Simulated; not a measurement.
# Cost against accuracy in the optics of SbAs (model structure)

Settings are changed, step by step, from a base run on SbAs (model structure). The structure is a model built here, which may or may not match a known phase.

Program: an electronic-structure code. Level of theory: DFT, PBE, plane-wave PAW, default files, scalar-relativistic, independent-particle optical response without local fields. Results are calculated unless marked as measured.

## 1. The structure

The cell holds 2 atoms: 1 Sb and 1 As. Its edges and angles: a = 4.048 Å, b = 4.048 Å, c = 26.632 Å, α = 90.0°, β = 90.0°, γ = 60.0°. All Bi replaced by As in a single layer of BiSb. Vacuum lies along c. The height across the vacuum is the one that the program set for its solve, not the one typed.

## 2. Relaxation

Spectra hang on bond lengths, so the cell is first brought to its minimum.

This step: DFT, PBE, plane-wave PAW, default files, scalar-relativistic, relaxation.

The input, input.yaml:

```yaml
crystal:
  lattice:
    - [4.04766922, 0.0, 0.0]
    - [2.02383461, 3.50538437, 0.0]
    - [0.0, 0.0, 17.55749934]
  atoms:
    - { symbol: Sb, position: [0.0, 0.0, 0.54032064] }
    - { symbol: As, position: [0.33333333, 0.33333333, 0.45967936] }
  periodic: [true, true, false]
kpoints:
  mp_grid: { grid: [8, 8, 1] }
scf:
  occupations: { method: fermi_dirac, width: 0.05 }
hamiltonian:
  xc: pbe
  pseudopotentials: { kind: paw }
output:
  forces: true
  stress: true
relax:
  f_tol: 0.02
  max_steps: 50
  cell: {}
```

Run with:

```console
dft run input.yaml --threads 4 --pin off --max-ram 8192MiB --backend cpu --events-out ev --progress --plain --runs-dir out
```

Numbers of over 12 decimals in the logs are rounded to 6 here.

What it wrote:

```text
[...]
--- Relaxed structure (6 steps of the walk, 5 accepted, 1 SCFs on fresh bases) ---
  F+E_penalty+E_count = -11340.53441482 eV   max|allowed force component| = 4.370e-4 eV/Å   (the final SCF, on the basis selected at the relaxed cell)
  cell:  # Å, volume = 345.0825 Å³
    - [3.868090, 0, 0]
    - [1.934045, 3.349864, 0]
    - [0, 0, 26.631718]
  atoms:
    - { symbol: Sb, position: [-7.425666477206412e-17, -1.8293714314682055e-18, 0.357937] }
    - { symbol: As, position: [0.333333, 0.333333, 0.301333] }
[key lines of the parts left out:]
SCF converged after 7 iterations
Free energy (F): -11340.534415 eV
Fermi energy:    -4.408671 eV
P = ½ c Tr σ = -0.0047 N/m
```

It took 15 s on 4 threads of Intel Xeon Platinum 8488C (Sapphire Rapids), shared host; peak memory 0.76 GiB.

With the open boundary the program solves in a cell lengthened to 26.6 Å along the normal; volumes below are of that cell.

Relaxation path:

```
step  energy less that of the first step (eV)  largest force component (eV/Å)  volume (Å³)
   1                                   0.0000                          0.3343       377.87
   2                                   0.0211                          1.3365       353.68
   3                                  -0.0496                          0.1257       365.99
   4                                  -0.0763                          0.3023       351.19
   5                                  -0.0840                          0.0176       345.61
   6                                  -0.0841                          0.0006       345.08
  7*                                  -0.0832                          0.0004       345.08
```

Relaxation steps marked * repeat the geometry before them on a plane-wave basis chosen anew for their cell, so energy and pressure can jump there. Relaxation step 2 was tried and not accepted.

Forces are held to the 6 operations that the run works with; a distortion that breaks them can't arise in this run.

```
cell as run  before  after  change
      a (Å)   4.048  3.868  -4.4 %
      b (Å)   4.048  3.868  -4.4 %
```

The atoms that moved most (Å, along periodic axes as changes of fractional coordinates times the final cell, across vacuum about the mean position):

```
atom     dx     dy      dz  length
 Sb1  0.000  0.000   0.046   0.046
 As2  0.000  0.000  -0.046   0.046
```

The relaxed structure:

```xyz
2
Lattice="3.8681 0.0000 0.0000 1.9340 3.3499 0.0000 0.0000 0.0000 26.6317" Properties=species:S:1:pos:R:3
Sb    0.0000    0.0000    9.5325
As    1.9340    1.1166    8.0250
```

The relaxation ends with a largest force component of 4.4e-4 eV/Å.

## 3. Spectrum

The spectrum is a sum over vertical transitions between filled and empty bands at the fixed density, so many empty bands are needed.

This step: DFT, PBE, plane-wave PAW, default files, scalar-relativistic, independent-particle optical response without local fields.

The input, input.yaml:

```yaml
crystal:
  lattice:
    - [3.8680899683, 0.0, 0.0]
    - [1.9340449841, 3.3498641767, 0.0]
    - [0.0, 0.0, 26.6317184408]
  atoms:
    - { symbol: Sb, position: [0.0, 0.0, 0.3579373131] }
    - { symbol: As, position: [0.3333333333, 0.3333333333, 0.3013329244] }
  periodic: [true, true, false]
kpoints:
  mp_grid: { grid: [8, 8, 1] }
scf:
  occupations: { method: fixed }
hamiltonian:
  xc: pbe
  pseudopotentials: { kind: paw }
output:
  optics:
    e_range: [0, 20]
    de: 0.05
    sigma: 0.1
    nscf_kmesh: { grid: [15, 15, 1] }
    bands: { spectra_wanted_up_to: 20 }
```

What it wrote:

```text
[...]
Crystal: 2 atoms, lattice volume = 345.083 Å³
Basis set: ecut = 420 eV, 6809 PW (Γ)
Bands: 19, of which v1, the nominal top of the filled ones, is band 15 counted from 1 (14 counted from 0)
[...]
k-points: 10 of 64 (time reversal used)
[...]
SCF 1 converged in 10 iterations: F = -11340.534424 eV  dr2 = 6.82e-12
[...]
SCF converged after 10 iterations
Free energy (F): -11340.534424 eV
[...]
Fermi energy:    -5.162244 eV
[...]
(head of the table of spectra)
# eps_inf(xx yy zz) = 3.583976 3.583976 2.094862
# eps_inf_bands = all
# eps_inf_summed_bands(xx yy zz) = 3.574070 3.574070 2.084932
# eps_inf_completed(xx yy zz) = 3.583976 3.583976 2.094862
# k_sum = mesh_cells
# eps2_relative_error = 0.0006
# eps_inf_relative_error = 0.0039
# f_sum_n_eff(xx yy zz) = 15.500823 15.500823 15.467736 of n_electrons = 30.000000
# f_sum_n_eff_momentum_only(xx yy zz) = 10.790108 10.790108 10.741597
# n_bands = 111
# n_bands_set_by = photon_energy
# valid_up_to_ev = 26.775965
# evaluated_top_ev = 65.050000
# all_electron_strengths = true
# band_completion = completed
# lanczos_steps = 4
# wanted_up_to_ev = 20.000000
# change_inside_cells = 0.0002 (estimated)
```

It took 44 s on 4 threads; peak memory 1.6 GiB; 2.9 min of CPU time.

This step gave:

```
static polarisability along x                         : 5.476 Å
onset (0.5 % absorbance, or the direct gap if higher) : 1.738 eV
strongest absorbance peak                             : 3.355 eV
peak absorbance                                       : 24.19 %
least direct gap on the mesh                          : 1.738 eV
bands summed                                          : 111
spectra valid up to                                   : 26.78 eV
program's estimate of the k-sum error in Im epsilon   : 0.06 %
electrons in the f-sum                                : 15.50
```

The absorbance of the free sheet, E ∥ x or y has structure finer than the step of the table below, so its rows give means over 1 eV, whole bins alone (the curve runs from 0 to 20 eV). Peaks (eV: height): 2.7: 22.5, 3.4: 24.2, 4.2: 14.9.

The absorbance of the free sheet, E ∥ x or y by photon energy; means over each step:

```
photon energy (eV)  absorbance of the free sheet, E ∥ x or y (%)
                 1                                        2.5e-5
                 2                                          4.13
                 3                                          18.3
                 4                                          13.2
                 5                                          10.6
                 6                                          4.14
                 7                                          4.13
                 8                                          3.80
                 9                                          3.27
                10                                          3.42
                11                                          2.31
                12                                          1.60
                13                                          1.30
                14                                          1.44
                15                                          1.25
                16                                         0.846
                17                                         0.584
                18                                         0.475
                19                                         0.447
```

## 4. Line width, 0.3 eV

Only the lines' width or shape changes, not the transitions.

Changes to input.yaml since step 3:

```diff
@@ -20,3 +20,3 @@
     de: 0.05
-    sigma: 0.1
+    sigma: 0.3
     nscf_kmesh: { grid: [15, 15, 1] }
```

What it wrote:

```text
[...]
Crystal: 2 atoms, lattice volume = 345.083 Å³
Basis set: ecut = 420 eV, 6809 PW (Γ)
Bands: 19, of which v1, the nominal top of the filled ones, is band 15 counted from 1 (14 counted from 0)
[...]
k-points: 10 of 64 (time reversal used)
[...]
SCF 1 converged in 10 iterations: F = -11340.534424 eV  dr2 = 6.82e-12
[...]
SCF converged after 10 iterations
Free energy (F): -11340.534424 eV
[...]
Fermi energy:    -5.162244 eV
[...]
(head of the table of spectra)
# eps_inf(xx yy zz) = 3.595618 3.595618 2.096610
# eps_inf_bands = all
# eps_inf_summed_bands(xx yy zz) = 3.586168 3.586168 2.087151
# eps_inf_completed(xx yy zz) = 3.595618 3.595618 2.096610
# k_sum = mesh_cells
# eps2_relative_error = 0.0009
# eps_inf_relative_error = 0.0039
# f_sum_n_eff(xx yy zz) = 15.851349 15.851349 15.832522 of n_electrons = 30.000000
# f_sum_n_eff_momentum_only(xx yy zz) = 10.864010 10.864010 10.810328
# n_bands = 116
# n_bands_set_by = photon_energy
# valid_up_to_ev = 27.298841
# evaluated_top_ev = 66.900000
# all_electron_strengths = true
# band_completion = completed
# lanczos_steps = 4
# wanted_up_to_ev = 20.000000
# change_inside_cells = 0.0002 (estimated)
```

The job ended after 38 s (4 threads; peak memory 1.5 GiB).

Numbers from this step:

- static polarisability along x: 5.501 Å
- strongest absorbance peak: 3.369 eV
- peak absorbance: 19.28 %
- bands summed: 116
- spectra valid up to: 27.30 eV
- program's estimate of the k-sum error in Im epsilon: 0.09 %
- electrons in the f-sum: 15.85

The absorbance of the free sheet has structure finer than the step of the table below, so its rows give means over 0.5 eV, whole bins alone (the curve runs from 0 to 20 eV). Peaks (eV: height): base run 2.70: 22.5, 3.35: 24.2, 4.25: 14.9; line width, 0.3 eV 3.35: 19.3.

The runs together. The absorbance of the free sheet by photon energy; means over each step:

```
photon energy (eV)  base run (%)  line width, 0.3 eV (%)
               0.5             0                       0
               1.0             0                 0.00293
               1.5         0.189                   0.498
               2.0          4.40                    4.24
               2.5          12.2                    12.2
               3.0          17.0                    17.9
               3.5          19.0                    17.9
               4.0          11.8                    12.8
               4.5          12.2                    12.2
               5.0          11.5                    11.0
               5.5          6.98                    7.15
               6.0          3.64                    3.96
               6.5          3.29                    3.41
               7.0          4.31                    4.20
               7.5          4.92                    4.81
               8.0          3.58                    3.72
               8.5          2.90                    2.93
               9.0          3.19                    3.23
               9.5          3.89                    3.77
              10.0          3.29                    3.36
              10.5          2.89                    2.93
              11.0          2.41                    2.37
              11.5          1.87                    1.90
              12.0          1.60                    1.61
              12.5          1.43                    1.43
              13.0          1.25                    1.28
              13.5          1.32                    1.31
              14.0          1.44                    1.44
              14.5          1.46                    1.42
              15.0          1.22                    1.24
              15.5          1.15                    1.14
              16.0         0.821                   0.837
              16.5         0.595                   0.608
              17.0         0.579                   0.581
              17.5         0.566                   0.555
              18.0         0.460                   0.470
              18.5         0.454                   0.453
              19.0         0.447                   0.447
              19.5         0.443                   0.442
```

The static polarisability goes from 5.48 to 5.50 Å, the least direct gap stays at 1.74 eV, the onset stays at 1.74 eV and the strongest peak goes from 3.36 to 3.37 eV, at about the same cost.

## 5. Outcome

```
static polarisability along x                         : 5.48 Å
onset (0.5 % absorbance, or the direct gap if higher) : 1.74 eV
strongest absorbance peak                             : 3.36 eV
peak absorbance                                       : 24.2 %
```

In words: The static polarisability changes by under 1 % in “line width, 0.3 eV”. Lines 0.1 eV wide carry a tail of absorption under the direct gap, past the threshold already at 1.67 eV. Excitons and phonon-assisted transitions are missing, and so are local fields; PBE gaps are as a rule too small, which pulls the onset down and the polarisability up. In the base run ε includes the program's bounded estimate of what the bands above those summed add. Spin-orbit coupling is left out although heavy atoms are present. In the base run the cell is 26.6 Å high, and the in-plane polarisability is (ε − 1) times that height over 4π; a run in another cell uses its own height. Besides steps told in other documents, this task had 1 step that the program refused or didn't finish; those not told in a step above aren't shown.

[Logs are printed without paths, hosts, clocks, repeated set-up lines and the standing remarks that a program may print on its own settings, such as how far it seeks lower states.]

[Hosts, paths, dates, database ids (printed as entryN), source tags and the programs' standing remarks are cut or masked in the printed files.]
